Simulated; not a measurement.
**FeS2 (Pa-3): converging the G0W0 gap**

Wanted: a G0W0 gap for FeS2 (Pa-3) that is converged in bands and cutoff, or an estimate of the limit.

Program: an electronic-structure code. Level of theory: G0W0 on PBE, plane waves, PAW. Results are calculated unless marked as measured.

In doubt: one-shot GW on d or f shells is unsure, so the values of those runs are not to be relied on.

## Step 1: The structure

Symmetry: Pa-3, No. 205, cubic system. The conventional cell has a = 5.418 Å, b = 5.418 Å, c = 5.418 Å, α = 90.00°, β = 90.00°, γ = 90.00°. Nearest to Fe lie 6 S at 2.26 Å. Nearest to S lie 1 S at 2.16 Å and 3 Fe at 2.26 Å. Farther neighbours and most contacts between anions are not listed.

Structure file:

```cif
data_structure
_symmetry_space_group_name_H-M 'Pa-3'
_symmetry_Int_Tables_number 205
_cell_length_a 5.4178
_cell_length_b 5.4178
_cell_length_c 5.4178
_cell_angle_alpha 90.000
_cell_angle_beta 90.000
_cell_angle_gamma 90.000
_cell_volume 159.03
loop_
_atom_site_label
_atom_site_type_symbol
_atom_site_symmetry_multiplicity
_atom_site_Wyckoff_symbol
_atom_site_fract_x
_atom_site_fract_y
_atom_site_fract_z
_atom_site_occupancy
Fe1 Fe 4 a 0.00000 0.00000 0.00000 1
S1 S 8 c 0.38482 0.38482 0.38482 1
```

The cell and positions come from the Crystallography Open Database and are kept as given unless a step says otherwise. The default PAW set here is soft_2. Its files were made with PBE.

## Step 2: 143 empty bands, screening to 54 eV

Now the one-shot GW correction: screening in the RPA, then the self-energy of the levels asked for.

Contents of input.yaml:

```yaml
crystal:
  lattice:
    - [5.4178, 0.0, 0.0]
    - [0.0, 5.4178, 0.0]
    - [0.0, 0.0, 5.4178]
  atoms:
    - { symbol: Fe, position: [0.0, 0.0, 0.0] }
    - { symbol: Fe, position: [0.5, 0.0, 0.5] }
    - { symbol: Fe, position: [0.5, 0.5, 0.0] }
    - { symbol: Fe, position: [0.0, 0.5, 0.5] }
    - { symbol: S, position: [0.38482, 0.38482, 0.38482] }
    - { symbol: S, position: [0.11518, 0.61518, 0.88482] }
    - { symbol: S, position: [0.88482, 0.11518, 0.61518] }
    - { symbol: S, position: [0.61518, 0.88482, 0.11518] }
    - { symbol: S, position: [0.61518, 0.61518, 0.61518] }
    - { symbol: S, position: [0.88482, 0.38482, 0.11518] }
    - { symbol: S, position: [0.11518, 0.88482, 0.38482] }
    - { symbol: S, position: [0.38482, 0.11518, 0.88482] }
kpoints:
  mp_grid: { grid: [4, 4, 4] }
hamiltonian:
  xc: pbe
scf:
  occupations: { method: fixed }
gw:
  n_empty_bands: 143
  ecut_chi: 54
  qp_bands: [v4, c4]
  qp_kpoints: band_edges
  screening: { model: contour_deformation }
```

Launch:

```
$ dft run input.yaml --threads 3 --pin off --max-ram 92160MiB --backend cuda --events-out ev --progress --plain --runs-dir out --devices 1 --max-vram 13GiB
```

Numbers of over 12 decimals in the logs are rounded to 6 here.

The program printed:

```text
GPUs: using 1 of 1 available (devices: 1).
Engine: dft, x86_64-unknown-linux-gnu
Pseudopotentials: kind: paw
Pseudopotential: Fe, paw, valence charge 16, recommended cutoff 420 eV (normal), Fe.paw
Pseudopotential: S, paw, valence charge 6, recommended cutoff 420 eV (normal), S.paw
Functional definition: PBE
  parameter kappa = 0.804
  parameter beta = 0.066725
  exchange = pbe_x(kappa = kappa, mu = beta*pi^2/3)
  correlation = pbe_c(beta = beta)
device memory: the entry about to start is reckoned to put 3.4 GiB on a device that reports 52.7 GiB free (of which the cap on the GPU budget leaves the run 13.0 GiB)
GPU FFT provider: cuFFT
GPU libraries: cuBLAS 13.8.2, cuFFT 12.4.0, cuSOLVER 12.3.4
Crystal: 12 atoms, lattice volume = 159.026 Å³
Basis set: ecut = 420 eV, 3071 PW (Γ)
Bands: 68, of which v1, the nominal top of the filled ones, is band 56 counted from 1 (55 counted from 0)
Symmetry: 24 space group operations
Space group: Pa-3 (ITA 205), of the structure as read, at distance tolerance 5.4e-5 Å
k-points: 11 of 64
Non-local potential: Fe, projectors of the file, l = 0: 3, l = 1: 2, l = 2: 3, l = 3: 1
Non-local potential: S, projectors of the file, l = 0: 2, l = 1: 2, l = 2: 2
PAW form: soft (Blöchl's): semilocal exchange-correlation on the pseudo side does not see the compensation charge
PAW one-centre angular grid: Fe, 590 points (default); XC on 64 Gauss nodes
PAW one-centre angular grid: S, 110 points (default); XC on 64 Gauss nodes
Initial density: superposition of atomic densities (neutral atoms: chi_scale 0, normalization atom), corrected by the library's trained network
Initial wavefunctions: pseudopotential atomic-orbital guess
GPU buffer pool allocated for 64000 grid points (all kernels)
GPU transforms: local potential and band sums: pruned to the plane-wave sphere, on 40×40×40
Functional: x = pbe(κ = 0.804, μ = 0.219515), c = pbe(β = 0.066725)
SCF iter   1: F=—  HF=-25144.685987 eV  |F-HF|=—  |Δ(HF+E_count)|=         —  Δρ=3.95e-3  dr2=8.04e-3  ethr=1.77e-3  ⟨swp⟩=4.8  Hψ=2434  notcnv=0  defer=95
preconditioner: auto → Resta (q_TF=auto, 2.573 Å⁻¹)  ε∞=13.2  [insulator: Δε(μ)=0.626 eV  Ē_g=7.530 eV  n_scr=32 (ndim 8)  ℏωp=26.3 eV  f_vac=0.000  ε∞_Penn≈13.2]
SCF iter   2: F=—  HF=-25144.681250 eV  |F-HF|=—  |Δ(HF+E_count)|=   4.74e-3  Δρ=2.45e-3  dr2=4.28e-3  ethr=7.17e-6  ⟨swp⟩=2.1  Hψ=1343  notcnv=0  defer=101
SCF iter   3: F=—  HF=-25144.683074 eV  |F-HF|=—  |Δ(HF+E_count)|=   1.82e-3  Δρ=3.23e-3  dr2=1.49e-2  ethr=3.83e-6  ⟨swp⟩=2.1  Hψ=1285  notcnv=0  defer=101  recentre
SCF iter   4: F=—  HF=-25144.681780 eV  |F-HF|=—  |Δ(HF+E_count)|=   1.29e-3  Δρ=3.39e-4  dr2=7.10e-5  ethr=3.83e-6  ⟨swp⟩=2.2  Hψ=1007  notcnv=0  defer=101
SCF iter   5: F=—  HF=-25144.681805 eV  |F-HF|=—  |Δ(HF+E_count)|=   2.57e-5  Δρ=1.38e-4  dr2=1.86e-5  ethr=6.34e-8  ⟨swp⟩=2.1  Hψ=1048  notcnv=0  defer=71
SCF iter   6: F=—  HF=-25144.681812 eV  |F-HF|=—  |Δ(HF+E_count)|=   6.27e-6  Δρ=5.03e-5  dr2=2.89e-6  ethr=1.66e-8  ⟨swp⟩=2.0  Hψ=1075  notcnv=0  defer=71
SCF iter   7: F=—  HF=-25144.681812 eV  |F-HF|=—  |Δ(HF+E_count)|=   4.56e-8  Δρ=1.52e-5  dr2=2.87e-7  ethr=2.58e-9  ⟨swp⟩=2.1  Hψ=816  notcnv=0  defer=71
SCF iter   8: F=-25144.681812 eV  HF=-25144.681812 eV  |F-HF|=1.03e-8  |Δ(HF+E_count)|=  2.69e-10  Δρ=3.03e-6  dr2=1.18e-8  ethr=8.93e-11  ⟨swp⟩=8.8  Hψ=2701  notcnv=0
SCF 1 converged in 8 iterations: F = -25144.681812 eV  dr2 = 1.18e-8
  greatest PAW one-centre occupation: 1.000 electrons in one spin orbital (limit 2), on the Fe atom at site 3 (counted from 0), in its partial waves of l = 0
device memory: the entry about to start is reckoned to put 4.3 GiB (of the 4.4 GiB reckoned in all, the device holds 0.1 GiB already) on a device that reports 53.1 GiB free (of which the cap on the GPU budget leaves the run 13.0 GiB)
NSCF: frozen V_eff on 11 k-points
the band table was solved once the SCF had ended and its energy, with any forces and stress, was formed, with the checks that follow a solve (2712 applications of the Hamiltonian). They found nothing against the state; the energy, forces and stress were not computed again (output.eigenvalues in the input reference)
device memory: the entry about to start is reckoned to put 4.1 GiB on a device that reports 53.2 GiB free (of which the cap on the GPU budget leaves the run 13.0 GiB)
NSCF: frozen V_eff on 11 k-points
G₀W₀ screening: q 1/11
[... further progress lines ...]
SCF converged after 8 iterations
Free energy (F): -25144.681812 eV
Harris-Foulkes:  -25144.681812 eV  (|F-HF|=1.03e-8)
Internal energy: -25144.681812 eV  (E = F + TS)
E sigma→0 (E₀):  -25144.681812 eV
Fermi energy:    12.705248 eV
--- Per-component energies (eV) ---
  E_band       = -928.136024
  E_kinetic    = 2291.155086
  E_local      = -11957.112253  (includes V_loc(G=0)·N_el)
  E_nonlocal   = 1083.224808
  E_hartree    = 5099.194137
  E_xc         = -1259.958632
  E_vxc        = -1323.500081  (∫ρ·V_xc dr)
  E_paw        = -10258.388323  (= ΣΔE_a)
  E_vpaw       = -1220.309658  (= ΣTr[D̂ρ^β])
  E_aug_tail   = 0.003462  (compensation charges beyond the density's cutoff)
  E_ewald      = -10142.800096
  E_smearing   = -0.000000  (= −TS)
  E_closure    = -0.000000  (closes the sum)
  Σ components = -25144.681812   (vs F -25144.681812, Δ=0.00e0)
--- Band table (eV; the first three rows and the last of 11) ---
  k-point 0: bands = [... 52 lower, 12.4090, 12.4090, 12.4090, 12.6738, 13.3091, 14.2667, 14.2667, 14.2667, ... 8 higher]
  k-point 1: bands = [... 52 lower, 12.4047, 12.4890, 12.5670, 12.6997, 13.8442, 14.1520, 14.2912, 14.4166, ... 8 higher]
  k-point 2: bands = [... 52 lower, 12.5728, 12.5728, 12.7026, 12.7026, 14.2724, 14.2724, 14.4401, 14.4401, ... 8 higher]
  k-point 10: bands = [... 52 lower, 12.3706, 12.3706, 12.3706, 12.3706, 14.1663, 14.1663, 14.1663, 14.1663, ... 8 higher]
--- G₀W₀: contour deformation, 7 samples at zero and on the imaginary axis and 2 off it, 64 q-points, 143 empty bands' worth ---
  eigenvalues of the whole cell's RPA ε∞ on this k-mesh (on a slab, of 1 + 4πα/V) = 20.3379, 20.3379, 20.3379; static W/v taken at q = 0 is 0.049169
  bands read: the sum over 199 bands ends inside a degenerate multiplet in 9 slots, whose members it reads at an even weight; the widest, k=6: bands 197 to 200 (counted from 1) at 3/4 each
  gw.qp_kpoints: band_edges: 11 of 11 stored k-points solved, in 1 pass; an edge of the gap read off the rows below is read off those points alone
    ik  band        ε_KS         Σx   Σc(E_QP)       V_xc       Z   E_QP_lin       E_QP  E_QP is
     0    53     12.4090   -31.3294     3.7086   -28.6360  0.6716    13.4046    13.4242  root
     0    54     12.4090   -31.3294     3.7086   -28.6360  0.6716    13.4046    13.4242  root
     0    55     12.4090   -31.3294     3.7086   -28.6360  0.6716    13.4046    13.4242  root
     0    56     12.6738   -35.5185     6.4693   -29.8426  0.6476    13.4489    13.4672  root
     0    57     13.3091   -10.4776    -3.2647   -14.2977  0.7734    13.8683    13.8644  root
     0    58     14.2667   -25.3563    -3.5266   -30.1981  0.6799    15.6377    15.5819  root
     0    59     14.2667   -25.3563    -3.5266   -30.1981  0.6799    15.6377    15.5819  root
     0    60     14.2667   -25.3563    -3.5266   -30.1981  0.6799    15.6377    15.5819  root
     1    53     12.4047   -34.2020     5.7247   -29.3261  0.6515    13.2339    13.2537  root
     1    54     12.4890   -32.9777     5.0770   -28.7754  0.6611    13.3450    13.3636  root
     1    55     12.5670   -32.4793     4.9916   -28.3175  0.6670    13.3806    13.3967  root
     1    56     12.6997   -34.8664     6.2319   -29.4163  0.6526    13.4644    13.4814  root
     1    57     13.8442   -16.3399    -2.9480   -20.1303  0.7361    14.6978    14.6866  root
     1    58     14.1520   -24.0937    -3.5978   -28.9999  0.6881    15.5091    15.4605  root
     1    59     14.2912   -24.1604    -3.7442   -29.2058  0.6849    15.6473    15.5925  root
     1    60     14.4166   -22.5144    -3.7341   -27.4619  0.6923    15.6784    15.6300  root
     2    53     12.5728   -32.8964     5.5472   -28.1311  0.6595    13.3382    13.3548  root
     2    54     12.5728   -32.8964     5.5472   -28.1311  0.6595    13.3382    13.3548  root
     2    55     12.7026   -33.0036     5.3448   -28.4422  0.6671    13.4714    13.4860  root
     2    56     12.7026   -33.0036     5.3448   -28.4422  0.6671    13.4714    13.4860  root
     2    57     14.2724   -20.2663    -4.3534   -25.8793  0.7035    15.5811    15.5319  root
     2    58     14.2724   -20.2663    -4.3534   -25.8793  0.7035    15.5811    15.5319  root
     2    59     14.4401   -21.9098    -2.9133   -25.8811  0.7014    15.5281    15.4981  root
     2    60     14.4401   -21.9098    -2.9133   -25.8811  0.7014    15.5281    15.4981  root
[...]
10    53     12.3706   -34.0645     6.0503   -28.8182  0.6455    13.1543    13.1745  root
    10    54     12.3706   -34.0645     6.0503   -28.8182  0.6455    13.1543    13.1745  root
    10    55     12.3706   -34.0645     6.0503   -28.8182  0.6455    13.1543    13.1745  root
    10    56     12.3706   -34.0645     6.0503   -28.8182  0.6455    13.1543    13.1745  root
    10    57     14.1663   -24.3721    -4.2073   -30.0222  0.6854    15.6722    15.6090  root
    10    58     14.1663   -24.3721    -4.2073   -30.0222  0.6854    15.6722    15.6090  root
    10    59     14.1663   -24.3721    -4.2073   -30.0222  0.6854    15.6722    15.6090  root
    10    60     14.1663   -24.3721    -4.2073   -30.0222  0.6854    15.6722    15.6090  root
```

Run time: 22 s. Hardware: 1 × NVIDIA H100 80GB HBM3 (shared by 6 runs) with 3 threads of AMD EPYC 7R13 (Zen 3), shared host; peak memory 1.3 GiB.

This step gave:

```yaml
bands_summed: 199
rpa_eps_infinity_on_this_mesh_eigenvalues: 20.34, 20.34, 20.34
plane_waves_in_the_screening_matrix: 147
q_points_in_the_mesh: 64
g0w0_gap_on_the_mesh: 0.3784 eV
k_of_the_valence_top: 0, 0, -0.5
k_of_the_conduction_bottom: 0, 0, 0
starting_gap_on_the_mesh: 0.6039 eV
z_at_the_valence_top: 0.6671
z_at_the_conduction_bottom: 0.7734
least_direct_g0w0_gap_on_the_computed_points: 0.3973 eV
```

The gap on the mesh goes from 0.60 eV to 0.38 eV, a correction of −0.23 eV. Between the two edge states, bare exchange in place of the xc potential would open the gap by 8.38 eV, and correlation takes back 8.61 eV.

## Step 3: 405 empty bands, screening to 108 eV

Bands and screening cutoff are moved together, since each hides the error of the other.

input.yaml, as its differences from that of step 2:

```diff
@@ -25,4 +25,4 @@
 gw:
-  n_empty_bands: 143
-  ecut_chi: 54
+  n_empty_bands: 405
+  ecut_chi: 108
   qp_bands: [v4, c4]
```

The program printed:

```text
GPUs: using 1 of 1 available (devices: 1).
[...]
GPU FFT provider: cuFFT
GPU libraries: cuBLAS 13.8.2, cuFFT 12.4.0, cuSOLVER 12.3.4
Crystal: 12 atoms, lattice volume = 159.026 Å³
Basis set: ecut = 420 eV, 3071 PW (Γ)
Bands: 68, of which v1, the nominal top of the filled ones, is band 56 counted from 1 (55 counted from 0)
Symmetry: 24 space group operations
[...]
k-points: 11 of 64
[...]
GPU buffer pool allocated for 64000 grid points (all kernels)
[...]
SCF iter   1: F=—  HF=-25144.685987 eV  |F-HF|=—  |Δ(HF+E_count)|=         —  Δρ=3.95e-3  dr2=8.04e-3  ethr=1.77e-3  ⟨swp⟩=4.8  Hψ=2434  notcnv=0  defer=95
[...]
SCF iter   8: F=-25144.681812 eV  HF=-25144.681812 eV  |F-HF|=1.03e-8  |Δ(HF+E_count)|=  2.69e-10  Δρ=3.03e-6  dr2=1.18e-8  ethr=8.93e-11  ⟨swp⟩=8.8  Hψ=2701  notcnv=0
SCF 1 converged in 8 iterations: F = -25144.681812 eV  dr2 = 1.18e-8
[...]
NSCF: frozen V_eff on 11 k-points
[...]
G₀W₀ screening: q 1/11
[... further progress lines ...]
SCF converged after 8 iterations
Free energy (F): -25144.681812 eV
[...]
Internal energy: -25144.681812 eV  (E = F + TS)
E sigma→0 (E₀):  -25144.681812 eV
Fermi energy:    12.705248 eV
[...]
--- Band table (eV; the first three rows and the last of 11) ---
  k-point 0: bands = [... 52 lower, 12.4090, 12.4090, 12.4090, 12.6738, 13.3091, 14.2667, 14.2667, 14.2667, ... 8 higher]
  k-point 1: bands = [... 52 lower, 12.4047, 12.4890, 12.5670, 12.6997, 13.8442, 14.1520, 14.2912, 14.4166, ... 8 higher]
  k-point 2: bands = [... 52 lower, 12.5728, 12.5728, 12.7026, 12.7026, 14.2724, 14.2724, 14.4401, 14.4401, ... 8 higher]
  k-point 10: bands = [... 52 lower, 12.3706, 12.3706, 12.3706, 12.3706, 14.1663, 14.1663, 14.1663, 14.1663, ... 8 higher]
[...]
0    53     12.4090   -31.3294     3.4524   -28.6360  0.6606    13.1555    13.1680  root
     0    54     12.4090   -31.3294     3.4524   -28.6360  0.6606    13.1555    13.1680  root
     0    55     12.4090   -31.3294     3.4524   -28.6360  0.6606    13.1555    13.1680  root
     0    56     12.6738   -35.5185     6.4023   -29.8426  0.6370    13.3840    13.4002  root
     0    57     13.3091   -10.4776    -3.6249   -14.2977  0.7671    13.5046    13.5042  root
     0    58     14.2667   -25.3563    -3.8835   -30.1981  0.6693    15.2504    15.2250  root
     0    59     14.2667   -25.3563    -3.8835   -30.1981  0.6693    15.2504    15.2250  root
     0    60     14.2667   -25.3563    -3.8835   -30.1981  0.6693    15.2504    15.2250  root
[...]
10    57     14.1663   -24.3721    -4.6465   -30.0222  0.6746    15.1958    15.1698  root
    10    58     14.1663   -24.3721    -4.6465   -30.0222  0.6746    15.1958    15.1698  root
    10    59     14.1663   -24.3721    -4.6465   -30.0222  0.6746    15.1958    15.1698  root
    10    60     14.1663   -24.3721    -4.6465   -30.0222  0.6746    15.1958    15.1698  root
```

The job ended after 41 s (1 × NVIDIA H100 80GB HBM3 (shared by 6 runs) with 3 threads; peak memory 1.8 GiB).

Numbers from this step:

* bands summed: 461
* RPA ε∞ on this mesh (eigenvalues): 19.99, 19.99, 19.99
* plane waves in the screening matrix: 437
* q-points in the mesh: 64
* G0W0 gap on the mesh: 0.1016 eV
* k of the valence top: 0, 0, 0.25
* k of the conduction bottom: 0, 0, 0
* starting gap on the mesh: 0.6039 eV
* Z at the valence top: 0.6422
* Z at the conduction bottom: 0.7671
* least direct G0W0 gap on the computed points: 0.1041 eV

Against the run with 4×4×4 mesh, 143 empty bands, screening to 54 eV, the gap moves by −0.28 eV.

## Step 4: 872 empty bands, screening to 180 eV

input.yaml, as its differences from that of step 3:

```diff
@@ -25,4 +25,4 @@
 gw:
-  n_empty_bands: 405
-  ecut_chi: 108
+  n_empty_bands: 872
+  ecut_chi: 180.0
   qp_bands: [v4, c4]
```

The program printed:

```text
GPUs: using 1 of 1 available (devices: 1).
[...]
GPU FFT provider: cuFFT
GPU libraries: cuBLAS 13.8.2, cuFFT 12.4.0, cuSOLVER 12.3.4
Crystal: 12 atoms, lattice volume = 159.026 Å³
Basis set: ecut = 420 eV, 3071 PW (Γ)
Bands: 68, of which v1, the nominal top of the filled ones, is band 56 counted from 1 (55 counted from 0)
Symmetry: 24 space group operations
[...]
k-points: 11 of 64
[...]
0    60     14.2667   -25.3563    -4.0876   -30.1981  0.6618    15.0357    15.0209  root
[...]
10    57     14.1663   -24.3721    -4.8732   -30.0222  0.6675    14.9577    14.9431  root
    10    58     14.1663   -24.3721    -4.8732   -30.0222  0.6675    14.9577    14.9431  root
    10    59     14.1663   -24.3721    -4.8732   -30.0222  0.6675    14.9577    14.9431  root
    10    60     14.1663   -24.3721    -4.8732   -30.0222  0.6675    14.9577    14.9431  root
[key lines of the parts left out:]
SCF converged after 8 iterations
Free energy (F): -25144.681812 eV
Fermi energy:    12.705248 eV
```

Elapsed: 1.9 min, on 1 × NVIDIA H100 80GB HBM3 (shared by 6 runs) with 3 threads; peak memory 3.5 GiB.

This step gave:

| Property | Result |
| --- | --- |
| bands summed | 928 |
| RPA ε∞ on this mesh (eigenvalues) | 19.91, 19.91, 19.91 |
| plane waves in the screening matrix | 895 |
| G0W0 gap on the mesh | 0.04149 eV |
| k of the valence top | 0, 0, 0 |
| k of the conduction bottom | 0, 0, 0 |
| starting gap on the mesh | 0.6039 eV |
| least direct G0W0 gap on the computed points | 0.04149 eV |

Against the run with 4×4×4 mesh, 405 empty bands, screening to 108 eV, the gap moves by −0.06 eV.

## Step 5: Changing the k mesh: 2×2×2 mesh, 405 empty bands, screening to 108 eV

A second mesh at equal bands and cutoff isolates the sampling error. Bands and cutoff differ from the step before, so it is read against an earlier run that matches them.

input.yaml, as its differences from that of step 4:

```diff
@@ -19,3 +19,3 @@
 kpoints:
-  mp_grid: { grid: [4, 4, 4] }
+  mp_grid: { grid: [2, 2, 2] }
 hamiltonian:
@@ -25,4 +25,4 @@
 gw:
-  n_empty_bands: 872
-  ecut_chi: 180.0
+  n_empty_bands: 405
+  ecut_chi: 108
   qp_bands: [v4, c4]
```

The program printed:

```text
GPUs: using 1 of 1 available (devices: 1).
[...]
concurrent solve slots: 2 of 3 are kept, ahead of what memory takes: no pass of the eigensolver takes more rounds on 2
[...]
GPU FFT provider: cuFFT
GPU libraries: cuBLAS 13.8.2, cuFFT 12.4.0, cuSOLVER 12.3.4
Crystal: 12 atoms, lattice volume = 159.026 Å³
Basis set: ecut = 420 eV, 3071 PW (Γ)
[...]
0    60     14.2633   -25.2073    -4.0262   -30.1892  0.6683    15.2441    15.2190  root
[...]
3    57     14.1628   -24.1525    -4.8718   -30.0233  0.6714    15.1896    15.1619  root
     3    58     14.1628   -24.1525    -4.8718   -30.0233  0.6714    15.1896    15.1619  root
     3    59     14.1628   -24.1525    -4.8718   -30.0233  0.6714    15.1896    15.1619  root
     3    60     14.1628   -24.1525    -4.8718   -30.0233  0.6714    15.1896    15.1619  root
[key lines of the parts left out:]
SCF converged after 7 iterations
Free energy (F): -25144.602343 eV
Fermi energy:    12.699724 eV
```

It took 15 s on 1 × NVIDIA H100 80GB HBM3 (shared by 6 runs) with 3 threads; peak memory 1.3 GiB.

Numbers from this step:

- bands summed: 461
- RPA ε∞ on this mesh (eigenvalues): 23.00, 23.00, 23.00
- plane waves in the screening matrix: 437
- G0W0 gap on the mesh: 0.09687 eV
- k of the valence top: 0, 0, 0
- k of the conduction bottom: 0, 0, 0
- starting gap on the mesh: 0.6078 eV
- least direct G0W0 gap on the computed points: 0.09687 eV

Against the run with 4×4×4 mesh, 405 empty bands, screening to 108 eV, the gap moves by −0.005 eV. A band edge is found at another k point on this mesh.

(Part 1 of 2 ends here.)

[Paths, hosts, dates, memory and timing lines, banners, echoed tables and standing remarks are left out of the program output.]

[Logs are printed without paths, hosts, clocks, repeated set-up lines and the standing remarks that a program may print on its own settings, such as how far it seeks lower states.]

[Runs of the session that timed out or met a known fault of the program may be left out.]

[Cells called generated may have been cut or substituted from an entry of the Crystallography Open Database or the Materials Project.]

[Hosts, paths, dates, database ids (printed as entryN), source tags and the programs' standing remarks are cut or masked in the printed files.]
